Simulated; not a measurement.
# AlN (F-43m): Sb_N, q = 0, part 2 of 2

Wanted: the geometry of Sb_N at charge 0 in AlN (F-43m), and the states that it brings. We take a cell of 54 host atoms with 1 N taken out and 1 Sb put in.

Plane-wave PAW DFT, r2SCAN; relaxation and single points of a defect supercell.

So far: Set-up; Relaxation, r2SCAN.

## (3) Single point

Level of this step: plane-wave PAW DFT, r2SCAN; single point of a neutral defect supercell on the structure relaxed with r2SCAN; PAW set soft_1.

Defect states can disperse in a cell of this size, so the energy is taken again at a 2×2×2 shifted mesh, on the relaxed structure. This run also reports how far each state near the gap is spread.

The sampling is now a 2×2×2 shifted mesh.

Contents of q0.point/input.yaml:

```yaml
crystal:
  checkpoint: "../q0.relax.run"
  host: checkpoint
basis:
  ecutwfc: 500
  xc_grid: 2
hamiltonian:
  xc: r2scan
  pseudopotentials: { kind: paw, paw: { folder: soft_1 } }
kpoints:
  mp_grid: { grid: [2, 2, 2], shift: [0.5, 0.5, 0.5] }
scf:
  occupations: { method: fermi_dirac, width: 0.01 }
  max_iter: 80
output:
  forces: true
  eigenvalues: true
  charged_corrections:
    epsilon: 4.64
    static_epsilon: 8.51
    defect_position: [0.416667, 0.416667, 0.416667]
  eigenstates: { localisation: true }
  populations: true
  band_densities: [{ bands: [v1, v1] }, { bands: [c1, c1] }]
  write_density: true
  write_potential: true
  volumetric_format: npy
  elf: true
checkpoint:
  read: "../q0.relax.run"
  write: "../q0.point.run"
  compress: false
  write_wavefunctions: false
  write_every: 100000
```

Run with:

```bash
> dft run input.yaml --threads 4 --pin off --max-ram 7536MiB --backend cpu --events-out ev --progress --plain --runs-dir out
```

Numbers of over 12 decimals in the logs are rounded to 6 here.

What it wrote:

```text
[...]
crystal.checkpoint: the structure is that of <dir>, a `relax` run, at its step 7: its result, under r2scan at a charge of 0 e; 54 atoms read, 0 with a starting moment; crystal.structure_sha256 for this input is
[...]
Crystal: 54 atoms, lattice volume = 563.102 Å³
Basis set: ecut = 500 eV, 14331 PW (Γ), exchange–correlation on 144×144×144 points (8 copies of the dense FFT grid, shifted against one another)
Bands: 167, of which v1, the nominal top of the filled ones, is band 113 counted from 1 (112 counted from 0)
Symmetry: 1 space group operations
[...]
k-points: 4 of 8 (time reversal used)
[...]
Stability of the state it starts from, as read at its close in the unpolarized treatment: not read negative (Ritz values of 1 − χ₀K, real part plus size of imaginary part, from 0.95 to 1.5, by its mixing steps under no symmetry)
[...]
SCF iter   7: F=-31171.404548 eV  HF=-31171.404548 eV  |F-HF|=3.04e-9  |Δ(HF+E_count)|=   4.35e-8  Δρ=1.42e-6  dr2=8.93e-9  dr2_τ=8.52e-10  ethr=4.42e-11  ⟨swp⟩=20.5  Hψ=5303  notcnv=0
SCF 1 converged in 7 iterations: F = -31171.404548 eV  dr2 = 8.93e-9
[...]
SCF converged after 7 iterations
Free energy (F): -31171.404548 eV
[...]
Internal energy: -31171.404548 eV  (E = F + TS)
E sigma→0 (E₀):  -31171.404548 eV
Fermi energy:    10.226970 eV
[...]
--- Forces (eV/Å), atoms counted from 1 ---
  atom   1  Al     0.04038960     0.04366656     0.04167787
  atom   2  N     -0.02900815    -0.01571128    -0.02032743
  [... 7 atoms left out ...]
  atom  10  N      0.00982820    -0.04401904    -0.04432849
  [... 1 atom left out ...]
  atom  12  N     -0.07201668    -0.11265157    -0.01698312
  [... 3 atoms left out ...]
  atom  16  N     -0.06346990    -0.01364961    -0.11708035
  [... 9 atoms left out ...]
  atom  26  N     -0.04295012    -0.04422334     0.00930516
  atom  27  Al    -0.01201633    -0.01568932    -0.01447077
  atom  28  Sb    -0.02160976    -0.02258750    -0.01960448
  atom  29  Al     0.10190508     0.08496049    -0.01490481
  [... 2 atoms left out ...]
  atom  32  N     -0.11995014    -0.00979147    -0.06270971
  atom  33  Al     0.10862789    -0.03183970     0.10069676
  [... 11 atoms left out ...]
  atom  45  Al     0.00108650     0.08584176     0.09216791
  [... 9 atoms left out ...]
  max |Σ_I F_I| component: 4.07e-3 eV/Å
--- Band table (eV) ---
[...]
[... further k-points left out ...]
--- Löwdin populations: 54 sites ---
  site symbol       q [e]
     0     Al      1.8845
     1      N      6.0364
  [... 7 atoms left out ...]
     9      N      6.0594
  [... 1 atom left out ...]
    11      N      6.0597
  [... 3 atoms left out ...]
    15      N      6.0598
  [... 9 atoms left out ...]
    25      N      6.0594
    26     Al      2.0935
    27     Sb     15.1725
    28     Al      2.0957
  [... 2 atoms left out ...]
    31      N      6.0598
    32     Al      2.0961
  [... 11 atoms left out ...]
    44     Al      2.0953
  [... 9 atoms left out ...]
  spilling = 0.007906 (of n_electrons = 226.000000)
--- Band densities, each state counted as filled ---
  window                                       electrons  max residual (eV)  cut levels
  bands: [v1, v1]                               2.000000             1.0e-9           1
  bands: [c1, c1]                               2.000000             2.2e-4           0
```

Run time: 41 s. Hardware: 4 threads of Arm Neoverse V2, shared host; peak memory 2.6 GiB.

Under r2SCAN at a 2×2×2 shifted mesh the largest force component on this structure is 0.14 eV/Å, so it isn't at rest in these settings.

From eigenstates.tsv, first k-point; energies on the run's zero. The participation number counts the atoms that a state is spread over, of 54; bands count from 0.

```csv
spin,band,energy (eV),occupation,participation,largest share on,share
both,107,6.816,2.00,26.9,N54,0.08
both,108,7.003,2.00,21.9,N36,0.10
both,109,7.004,2.00,21.8,N48,0.10
both,110,8.847,2.00,6.3,Sb28,0.34
both,111,9.171,2.00,6.4,Sb28,0.34
both,112,9.171,2.00,6.4,Sb28,0.34
both,113,11.675,0.00,37.9,Al27,0.07
both,114,11.990,0.00,35.2,Al45,0.07
both,115,11.993,0.00,35.5,Al33,0.08
both,116,12.339,0.00,32.3,Al27,0.09
both,117,12.925,0.00,44.7,Al29,0.05
```

Under r2SCAN at the first k-point of a 2×2×2 shifted mesh, the highest filled state is spread over 6 of 54 atoms, and the lowest empty one, 2.50 eV above it, is spread over 38 of 54 atoms.

Valence electrons by atom (Löwdin), nearest atoms first, with the excess over far atoms of the same element, which can also hold differences between inequivalent host sites (the log counts sites from 0):

```csv
atom,distance from the centre (Å),electrons,excess
Sb28,0.01,15.172,-
Al33,2.28,2.096,0.202
Al29,2.29,2.096,0.201
Al27,2.29,2.093,0.199
Al45,2.30,2.095,0.201
N10,3.17,6.059,0.015
N16,3.17,6.060,0.015
N26,3.17,6.059,0.015
```

Smooth density of the highest filled band in the ac plane at fractional y = 0.417, through the centre, with atoms of N and Sb within 0.45 Å of it.

Ten steps, logarithmic in the rise over the least value, from '0' (0.00 Å⁻³) to '9' (0.13 Å⁻³), each cell a mean:
```
00000000112331000001466531
32000001222211000000233323
54200000234210000000011235
87400000145421000000000146
89622111136641000011000135
67885311246531000011100013
14997411136752000000110000
03676323323553100000000000
01343256763122100000000000
00101368886420000000000000
00002478998642000100000000
11101478987653201321111011
42331367888645421454442123
55563246679966652377664223
45464124546987875256465322
22233213444778987423333321
01001102345788987511101110
00000000124577876411100000
00000000111345654222210000
00000000233112321465310000
00000000146420002699510000
00000000025631002599642100
00010000135521001355986310
00000000124541000103887530
```
Columns run along a (9.3 Å), rows up along c (9.3 Å). Atoms in or near the plane, at fractional coordinates: N at (0.08, 0.08), N at (0.07, 0.42), N at (0.07, 0.76), N at (0.42, 0.07), Sb at (0.42, 0.42), N at (0.42, 0.76), N at (0.76, 0.07), N at (0.76, 0.42), N at (0.75, 0.75).

Smooth density of the lowest empty band in the ac plane at fractional y = 0.417, through the centre, with atoms of N and Sb within 0.45 Å of it.

Values in units of 1e-2 Å⁻³, 13 rows by 16 columns, each cell a mean:
```
0.3 0.2 0.1 0.3 0.3 0.2 0.1 0.1 0.1 0.4 0.5 0.3 0.1 0.0 0.1 0.2
0.1 0.1 0.3 0.5 0.3 0.1 0.1 0.0 0.1 0.2 0.2 0.1 0.1 0.1 0.1 0.1
0.3 0.7 0.2 0.3 0.2 0.3 0.9 0.3 0.1 0.1 0.2 0.6 0.8 0.2 0.1 0.1
0.2 0.8 0.8 0.2 0.1 0.3 1.2 0.5 0.2 0.3 0.2 0.5 0.9 0.3 0.1 0.3
0.5 0.2 0.2 0.2 0.2 0.1 0.2 0.1 0.2 0.6 0.6 0.2 0.2 0.2 0.2 0.6
0.4 0.2 0.1 0.1 0.1 0.1 0.1 0.1 0.1 0.3 0.5 0.3 0.1 0.1 0.2 0.4
0.2 0.2 0.1 0.0 0.1 0.1 0.1 0.1 0.1 0.1 0.1 0.2 0.2 0.1 0.0 0.1
0.4 1.4 0.8 0.1 0.1 0.1 0.1 0.1 0.1 0.0 0.2 1.0 1.2 0.3 0.0 0.1
0.1 0.4 0.4 0.2 0.2 0.1 0.1 0.1 0.1 0.1 0.1 0.3 0.4 0.2 0.1 0.2
0.3 0.2 0.3 0.3 0.2 0.2 0.1 0.1 0.1 0.1 0.2 0.1 0.2 0.3 0.3 0.4
0.6 0.4 0.2 0.5 0.3 0.2 0.4 0.1 0.1 0.1 0.2 0.4 0.2 0.4 0.4 0.2
1.1 2.1 0.7 0.2 0.2 0.4 1.6 0.5 0.1 0.2 0.1 0.8 1.1 0.2 0.2 0.2
0.9 1.5 0.9 0.4 0.2 0.1 0.5 0.3 0.2 0.5 0.4 0.2 0.3 0.2 0.1 0.3
```
Columns run along a (9.3 Å), rows up along c (9.3 Å). Atoms in or near the plane, at fractional coordinates: N at (0.08, 0.08), N at (0.07, 0.42), N at (0.07, 0.76), N at (0.42, 0.07), Sb at (0.42, 0.42), N at (0.42, 0.76), N at (0.76, 0.07), N at (0.76, 0.42), N at (0.75, 0.75).

Valence density in the ac plane at fractional y = 0.417, through the centre, with atoms of N and Sb within 0.45 Å of it. It is the smooth field of the valence electrons, not physical close to the nuclei.

Ten steps, logarithmic in the rise over the least value, from '0' (0 e/Å³) to '9' (12 e/Å³), each cell a mean:
```
02233210012333210012333210
11111111111111111111111111
33200001233100002222100012
55421002355420002444210013
67642102467642002466531013
57764211357764212467753113
46665311246764311356764212
24554211123554310235554210
01222211112222210012332210
11100012222110001111111111
22100012333210001222100012
44320012455421002344310013
56642012578852102466531013
67763112489984211367753113
46765212368986321256764212
24554311235775322134554311
12333211123343322112333210
11111110112222221111111111
22100001222100011222100012
44420002344210001344310013
56642002456531002456531013
57764212467753102467753112
46775311356764211356764212
24555320135654310135664310
```
Columns run along a (9.3 Å), rows up along c (9.3 Å). Atoms in or near the plane, at fractional coordinates: N at (0.08, 0.08), N at (0.07, 0.42), N at (0.07, 0.76), N at (0.42, 0.07), Sb at (0.42, 0.42), N at (0.42, 0.76), N at (0.76, 0.07), N at (0.76, 0.42), N at (0.75, 0.75).

From the caveats of place-levels on the r2SCAN run of this state at a 2×2×2 shifted mesh, each cut to its opening words:

- charge 0: its alignment with the host at atomic sites is doubtful: the mean over the far sites moves by +0.2277 eV from their farther parts to their nearer, more than [...]

## (4) Results

```yaml
charge: 0
total_moment: none, the run has no spin polarisation
energy_gained_in_the_first_finished_relaxation_of_this_state_as_set_up: 15.41 eV, from the randomly displaced start
largest_displacement_from_the_ideal_sites: 0.40 Å
neighbours_of_sb28: Al 2.29, Al 2.29, Al 2.29, Al 2.29, N 3.17, N 3.17, N 3.17, N 3.17, N 3.18, N 3.18, N 3.18, N 3.18, N 3.18, N 3.18 Å
move_of_sb28_off_its_site: 0.01 Å
highest_filled_state_at_the_first_k_point: spread over 6 of 54 atoms
lowest_empty_state_at_the_first_k_point: 2.50 eV above it, spread over 38 of 54 atoms
```

What this shows: At charge 0 the cell relaxes by 15.41 eV from its start (a figure that depends in part on that start) in its first finished relaxation; after the last one (r2SCAN) atoms stand up to 0.40 Å from the ideal sites; at the first k-point the highest filled state is spread over 6 of 54 atoms and the lowest empty one lies 2.50 eV above it. place-levels (r2SCAN) holds charge 0 at 0 μB, and puts (+1/0) at 1.64 eV and (0/−1) at 4.08 eV above the valence top, with a gap of 3.92 eV. The energy fell by 15.409 eV from the randomly displaced start; against the sites as typed, Al45 ends farthest off, by 0.40 Å. Limits: r2SCAN makes the gap too small and tends to spread out bound carriers; spin–orbit coupling, which can matter with heavy atoms, is left out; force components of up to 0.14 eV/Å remain in a run at the final settings.

[Logs are printed without paths, hosts, clocks, repeated set-up lines and the standing remarks that a program may print on its own settings, such as how far it seeks lower states.]

[Hosts, paths, dates, database ids (printed as entryN), source tags and the programs' standing remarks are cut or masked in the printed files.]

[A defect's name tells the site on which it was built; relaxed atoms can leave that site.]

[For some hosts the program warned that the k-mesh of the response run may be too coarse for force constants and the static dielectric constant; such warnings are not shown here.]
